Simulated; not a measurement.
# H_O in SiBi2O5 (Cmc2_1): charge-transition levels and formation energies

Wanted: the transition levels of a hydrogen on a lattice site in SiBi2O5 (Cmc2_1), from a cell of 64 host atoms with 1 O taken out and 1 H put in.

Calculated with an electronic-structure code; place-levels on PBEsol runs: charge-transition levels and formation energies with image-charge correction and potential alignment at the atomic sites.

**1. The structure**

The cell holds 64 atoms: 8 Si, 16 Bi, 39 O and 1 H. Cell: a = 10.655 Å, b = 10.961 Å, c = 8.065 Å, α = 109.9°, β = 90.0°, γ = 90.0°. It derives from SiBi2O5 (space group Cmc2_1). Nearest the centre at fractional (0.492, 0.621, 0.501): H23 at 0.00 Å, Bi22 at 2.18 Å, Bi36 at 2.26 Å, Bi19 at 2.31 Å, Bi53 at 2.49 Å, O57 at 2.67 Å, O25 at 2.67 Å, O26 at 2.74 Å.

The host's dielectric constants go in as inputs: (4.57, 5.22, 5.26) for the electrons alone, (17.71, 36.94, 38.67) with the ions, computed on the host (DFPT, PBEsol).

The cell's shortest repeat is 8.1 Å.

**2. What was run first**

A transition level is the Fermi level at which two charge states cost the same, so each charge needs its own total energy, at its own relaxed structure.

Each atom starts 0.08 Å or so off its site in a random direction. Forces are taken at one point at (¼, ¼, ¼). The cell holds 1 electron more than the neutral one, with a uniform background that keeps it neutral on the whole.

One state's input; the others differ in charge, spin, start and seed, and in occupations where the table says so.

Input file qm1.relax/input.yaml:

```yaml
crystal:
  lattice:
    - [0.0, 0.0, -10.65471664]
    - [0.0, 10.96114708, 0.0]
    - [7.58560183, -2.74028677, 0.0]
  atoms:
    - { symbol: Si, position: [0.09979306, 0.16058631, 0.0] }
    - { symbol: Si, position: [0.34979306, 0.33941369, 0.0] }
[... 5 atom lines left out ...]
    - { symbol: O, position: [0.24242839, 0.3793225, 0.49905123] }
[... 1 atom line left out ...]
    - { symbol: O, position: [0.49242839, 0.37020311, 0.49905123] }
[... 1 atom line left out ...]
    - { symbol: O, position: [0.33770652, 0.45900433, 0.18380019] }
[... 5 atom lines left out ...]
    - { symbol: Si, position: [0.34979306, 0.83941369, 0.0] }
    - { symbol: Bi, position: [0.37758924, 0.52779022, 0.66926942] }
[... 2 atom lines left out ...]
    - { symbol: Bi, position: [0.37758924, 0.69315551, 0.33073058] }
    - { symbol: H, position: [0.49242839, 0.6206775, 0.50094877] }
    - { symbol: O, position: [0.24242839, 0.8793225, 0.49905123] }
    - { symbol: O, position: [0.24242839, 0.62979689, 0.50094877] }
    - { symbol: O, position: [0.49242839, 0.87020311, 0.49905123] }
[... 2 atom lines left out ...]
    - { symbol: O, position: [0.48575963, 0.76527088, 0.0] }
[... 2 atom lines left out ...]
    - { symbol: O, position: [0.33770652, 0.86710423, 0.81619981] }
[... 3 atom lines left out ...]
    - { symbol: Bi, position: [0.62758924, 0.47220978, 0.33073058] }
[... 3 atom lines left out ...]
    - { symbol: O, position: [0.74242839, 0.3793225, 0.49905123] }
[... 8 atom lines left out ...]
    - { symbol: Si, position: [0.59979306, 0.66058631, 0.0] }
[... 3 atom lines left out ...]
    - { symbol: Bi, position: [0.62758924, 0.80684449, 0.66926942] }
[... 2 atom lines left out ...]
    - { symbol: O, position: [0.74242839, 0.8793225, 0.49905123] }
    - { symbol: O, position: [0.74242839, 0.62979689, 0.50094877] }
[... 1 atom line left out ...]
    - { symbol: O, position: [0.58770652, 0.54099567, 0.81619981] }
[... 3 atom lines left out ...]
    - { symbol: O, position: [0.58770652, 0.63289577, 0.18380019] }
    - { symbol: O, position: [0.83770652, 0.86710423, 0.81619981] }
  host:
    repeats: [2, 2, 1]
    atoms:
      - { symbol: Si, position: [0.19958612, 0.32117263, 0.0] }
      - { symbol: Si, position: [0.69958612, 0.67882737, 0.0] }
      # ... 14 more atoms of the perfect host
total_charge: -1
basis:
  ecutwfc: 420
  xc_grid: 2
hamiltonian:
  xc: pbesol
kpoints:
  mp_grid: { grid: [1, 1, 1], shift: [0.25, 0.25, 0.25] }
scf:
  occupations: { method: fixed }
  max_iter: 100
output:
  forces: true
  charged_corrections:
    epsilon: [4.57, 5.22, 5.26]
    static_epsilon: [17.71, 36.94, 38.67]
    defect_position: [0.492498, 0.619727, 0.500303]
relax:
  f_tol: 0.02
  max_steps: 80
  random_displacement: { amplitude: 0.08, seed: 5927 }
checkpoint:
  write: "../qm1.relax.run"
  compress: false
  write_wavefunctions: true
  write_every: 100000
```

Launch:

```bash
dft run input.yaml --threads 4 --pin off --max-ram 6594MiB --backend cpu --events-out ev --progress --plain --runs-dir out
```

The run of this state that the levels use, under PBEsol:

Input file qm1.point/input.yaml:

```yaml
crystal:
  checkpoint: "../qm1.relax.run"
  host: checkpoint
total_charge: -1
basis:
  ecutwfc: 420
  xc_grid: 2
hamiltonian:
  xc: pbesol
kpoints:
  mp_grid: { grid: [1, 1, 1], shift: [0.25, 0.25, 0.25] }
scf:
  occupations: { method: fixed }
  max_iter: 100
output:
  forces: true
  eigenvalues: true
  charged_corrections:
    epsilon: [4.57, 5.22, 5.26]
    static_epsilon: [17.71, 36.94, 38.67]
    defect_position: [0.492498, 0.619727, 0.500303]
  eigenstates: { localisation: true }
  populations: true
  band_densities: [{ bands: [v1, v1] }, { bands: [c1, c1] }]
  write_density: true
  write_potential: true
  volumetric_format: npy
checkpoint:
  read: "../qm1.relax.run"
  write: "../qm1.point.run"
  compress: false
  write_wavefunctions: false
  write_every: 100000
```

Relaxations under PBEsol at one point at (¼, ¼, ¼); times on 4 threads of Intel Xeon 6975P-C (Granite Rapids), shared host:

| charge | moment (μB) | occupations | outcome | steps | largest displacement against the far atoms (Å) | time |
| --- | --- | --- | --- | --- | --- | --- |
| −1 | 0 | fixed | converged | 10 | 0.16 | 55 s |
| 0 | 1 | fixed | converged | 12 | 0.18 | 2.1 min |
| +1 | 0 | fixed | converged | 12 | 0.19 | 66 s |
| +2 | 1 | fixed | converged | 13 | 0.19 | 2.9 min |

Single points under PBEsol at one point at (¼, ¼, ¼); times on 4 threads of Intel Xeon 6975P-C (Granite Rapids), shared host:

| charge | moment (μB) | occupations | outcome | time |
| --- | --- | --- | --- | --- |
| −1 | 0 | fixed | converged | 6.1 s |
| 0 | 1 | fixed | converged | 18 s |
| +1 | 0 | fixed | converged | 6 s |
| +2 | 1 | fixed | converged | 16 s |

Distances (Å) from H23 to the nearest atoms after relaxation with PBEsol:

| charge | moment (μB) | 1. | 2. | 3. | 4. | 5. | 6. |
| --- | --- | --- | --- | --- | --- | --- | --- |
| −1 | 0 | Bi 2.04 | Bi 2.42 | Bi 2.48 | Bi 2.52 | O 2.56 | O 2.63 |
| 0 | 1 | Bi 2.02 | Bi 2.32 | Bi 2.47 | O 2.54 | O 2.68 | O 2.69 |
| +1 | 0 | Bi 1.99 | Bi 2.32 | Bi 2.55 | O 2.58 | O 2.66 | O 2.67 |
| +2 | 1 | Bi 1.99 | Bi 2.31 | Bi 2.55 | O 2.58 | O 2.67 | O 2.67 |

**3. place-levels, PBEsol**

A charged cell interacts with its images and the background, and its potential has another zero than the host's. place-levels removes the first by a point-charge model, screened by the static dielectric constant since the ions have relaxed around the charge, and the second by comparing potentials at atoms far from the defect.

The host is a run of the defect-free crystal in the same cutoffs, grids and k-points, so that basis and sampling errors cancel in part in the differences. The host is run in a cell of 32 atoms on a matching mesh. Its band edges are searched through the zone by a band path, so the gap is smaller than, or equal to, that on the mesh. Chemical potentials are energies per atom of O (O2 molecule) and H (H2 molecule), run with the same functional and cutoff.

Input file levels.point.yaml:

```yaml
host:
  run: host.point.run
states: [qm1.point.run, q0_M1.point.run, qp1.point.run, qp2_M1.point.run]
geometry_from:
  qm1.point.run: qm1.relax.run
  q0_M1.point.run: q0_M1.relax.run
  qp1.point.run: qp1.relax.run
  qp2_M1.point.run: qp2_M1.relax.run
  host.point.run: host.relax.run
chemical_potentials:
  O:
    energy: -558.282649
    dataset: "<sha256 of the dataset>"
  H:
    energy: -15.609288
    dataset: "<sha256 of the dataset>"
```

Launch:

```bash
dft place-levels levels.point.yaml -- --threads 4 --pin off --max-ram 6594MiB
```

Numbers of over 12 decimals in the logs are rounded to 6 here.

The program printed:

```text
[... repeated set-up lines and file paths are left out, and long positions are rounded to six places ...]
(+2/+1) 0.008 eV beneath the valence edge (-0.301 eV without the band-filling correction), in the valence band
(+1/0) 2.783 eV above the valence edge (+3.025 eV without the band-filling correction), in the conduction band
(0/-1) 2.826 eV above the valence edge (+3.090 eV without the band-filling correction), in the conduction band
formation energy of charge +2: +1.435 eV with the Fermi level at the valence edge
formation energy of charge +1: +1.428 eV with the Fermi level at the valence edge
formation energy of charge 0: +4.211 eV with the Fermi level at the valence edge
formation energy of charge -1: +7.037 eV with the Fermi level at the valence edge
  edges by pbesol, gap 2.708 eV; the host is sampled to repeats of 13.36 Å
  the defect's cells are sampled to repeats of 13.36 Å, like sampling
  charge +2: -222769.6666 eV with its correction of -0.030 eV, at epsilon [17.71, 36.94, 38.67], aligned at sites: -0.1604 eV, mean over 46 atomic sites at or beyond 4.03 Å from the host's site at [0.4926, 0.6208, 0.5011] by the defect at [0.4925, 0.6197, [...]
  charge +1: -222761.4424 eV with its correction of -0.036 eV, at epsilon [17.71, 36.94, 38.67], aligned at sites: -0.1087 eV, mean over 46 atomic sites at or beyond 4.03 Å from the host's site at [0.4926, 0.6208, 0.5011] by the defect at [0.4925, 0.6197, [...]
  charge 0: +0.000 eV for its dipole among its images, +0.025 omitted
  charge -1: -222738.2775 eV with its correction of +0.141 eV, at epsilon [17.71, 36.94, 38.67], aligned at sites: -0.0681 eV, mean over 46 atomic sites at or beyond 4.03 Å from the host's site at [0.4926, 0.6208, 0.5011] by the defect at [0.4925, 0.6197, [...]
  of states[3] (qp2_M1.point.run): how wide its charge is, is not read beside other atoms or cores, and a band state would take no correction. [...]
  of states[2] (qp1.point.run): how wide its charge is, is not read beside other atoms or cores, and a band state would take no correction. [...]
  of states[1] (q0_M1.point.run): a band-filling correction moves a carrier to the host's band edge, which changes its energy by -0.242 eV; its displacements don't fall off away from the defect: farther atoms stand 0.033 Å off the host's places. [...]
  of states[0] (qm1.point.run): how wide its charge is, is not read beside other atoms or cores, and a band state would take no correction. [...]
```

The job ended after 0.17 s (4 threads of Intel Xeon 6975P-C (Granite Rapids), shared host).

Levels between the charges placed, in eV above the valence top:

|  | gap (eV) | (+2/+1) | (+1/0) | (0/−1) |
| --- | --- | --- | --- | --- |
| PBEsol | 2.71 | -0.01 | 2.78 | 2.83 |

Corrections by state:

| charge | moment (μB) | image terms and alignment (eV) | band filling (eV) | ε used | over the lowest of its charge, as the program ranks them, band filling apart (eV) |
| --- | --- | --- | --- | --- | --- |
| +2 | 1.0 | -0.030 | -0.293 | principal values (17.71, 36.94, 38.67) | 0.000 |
| +1 | 0.0 | -0.036 | - | principal values (17.71, 36.94, 38.67) | 0.000 |
| 0 | 1.0 | 0.000 | -0.242 | - | 0.000 |
| −1 | 0.0 | 0.141 | -0.506 | principal values (17.71, 36.94, 38.67) | 0.000 |

From the program's caveats on the states, each cut to its opening words:

- charge +2 (1 μB), +1, −1: how wide its charge is, is not read beside other atoms or cores, and a band state would take no correction
- charge +2 (1 μB): a band-filling correction moves a carrier to the host's band edge, which changes its energy by -0.293 eV
- charge +2 (1 μB): its displacements don't fall off away from the defect: farther atoms stand 0.044 Å off the host's places
- charge +1: its displacements don't fall off away from the defect: farther atoms stand 0.039 Å off the host's places
- charge 0 (1 μB): a band-filling correction moves a carrier to the host's band edge, which changes its energy by -0.242 eV
- charge 0 (1 μB): its displacements don't fall off away from the defect: farther atoms stand 0.033 Å off the host's places
- charge −1: a band-filling correction moves a carrier to the host's band edge, which changes its energy by -0.506 eV
- charge −1: its displacements don't fall off away from the defect: farther atoms stand 0.034 Å off the host's places

Formation energies (eV), elemental references (Δμ(O) = 0.00 eV, Δμ(H) = 0.00 eV):

| charge | Fermi level at the valence top | at the conduction bottom |
| --- | --- | --- |
| +2 | 1.44 | 6.85 |
| +1 | 1.43 | 4.14 |
| 0 | 4.21 | 4.21 |
| −1 | 7.04 | 4.33 |

**4. What a wrong or other choice does**

The levels are placed again with one choice changed, to see how much they rest on it.

levels.try0.yaml is levels.point.yaml with these lines changed:

```diff
+epsilon: [4.57, 5.22, 5.26]
+static_epsilon: [4.57, 5.22, 5.26]
```

Launch:

```bash
dft place-levels levels.try0.yaml -- --threads 4 --pin off --max-ram 6594MiB
```

The program printed:

```text
[...]
formation energy of charge +2: +1.675 eV with the Fermi level at the valence edge
formation energy of charge +1: +1.667 eV with the Fermi level at the valence edge
formation energy of charge 0: +4.450 eV with the Fermi level at the valence edge
formation energy of charge -1: +7.237 eV with the Fermi level at the valence edge
  edges by pbesol, gap 2.708 eV; the host is sampled to repeats of 13.36 Å
[... the lines on each state left out ...]
```

It took 0.16 s on 4 threads of Intel Xeon 6975P-C (Granite Rapids), shared host.

The change: the electronic dielectric constant for relaxed ions.

Levels in eV above the valence top; the changed ones are not the defect's:

|  | gap (eV) | (+2/+1) | (+1/0) | (0/−1) |
| --- | --- | --- | --- | --- |
| changed | 2.71 | -0.01 | 2.78 | 2.79 |
| as set up | 2.71 | -0.01 | 2.78 | 2.83 |

The largest shift is 0.04 eV, band-filling terms included.

**5. What came out**

```yaml
gap_of_the_host: 2.71 eV (PBEsol)
level_plus_2_plus_1: 0.01 eV below the valence top (-0.30 eV above the valence top without the band-filling term)
level_plus_1_over_0: 2.78 eV above the valence top, past the conduction bottom (3.02 eV above the valence top without the band-filling term)
level_0_minus_1: 2.83 eV above the valence top, past the conduction bottom (3.09 eV above the valence top without the band-filling term)
lowest_of_the_charges_placed_just_above_the_valence_top_0p02_ev: +1
lowest_of_the_charges_placed_just_below_the_conduction_bottom_0p02_ev: +1
lowest_formation_energy_at_mid_gap_of_the_charges_run_elemental_references: 2.78 eV
```

Of the charges placed (−1, 0, +1 and +2), +1 is the lowest from 0.02 eV above the valence top to 0.02 eV below the conduction bottom, a gap of 2.71 eV. States placed: +2 at 1 μB; +1 at 0 μB; 0 at 1 μB; −1 at 0 μB. Other spin states or structures, where not listed, weren't placed. The program finds carriers beyond a band edge of the host and adds a band-filling term at charge −1 (-0.51 eV), 0 (-0.24 eV) and +2 (-0.29 eV); steps to such a charge show no bound level, and a defect level inside a band would be read the same way. H is taken at its element; compounds, which aren't counted here, bound the chemical potentials and would shift these formation energies. Charge −1 ran without spin polarisation alone, with filled and empty levels under 1 eV apart; a triplet, if lower, would move its levels. What this leaves open: one k-point off the zone centre stands for the whole zone; the images are only 8.1 Å apart; PBEsol makes the gap too small and tends to spread out bound carriers; where a gas molecule sets a chemical potential or the host's formation energy, its binding is uncorrected; spin–orbit coupling, which can matter with heavy atoms, is left out.

[Logs are printed without paths, hosts, clocks, repeated set-up lines and the standing remarks that a program may print on its own settings, such as how far it seeks lower states.]

[Hosts, paths, dates, database ids (printed as entryN), source tags and the programs' standing remarks are cut or masked in the printed files.]

[Where a table of states has a column of steps, it counts the stored structures, which are thinned; the runs took as many ionic steps or more.]

[A defect's name tells the site on which it was built; relaxed atoms can leave that site.]

[For some hosts the program warned that the k-mesh of the response run may be too coarse for force constants and the static dielectric constant; such warnings are not shown here.]
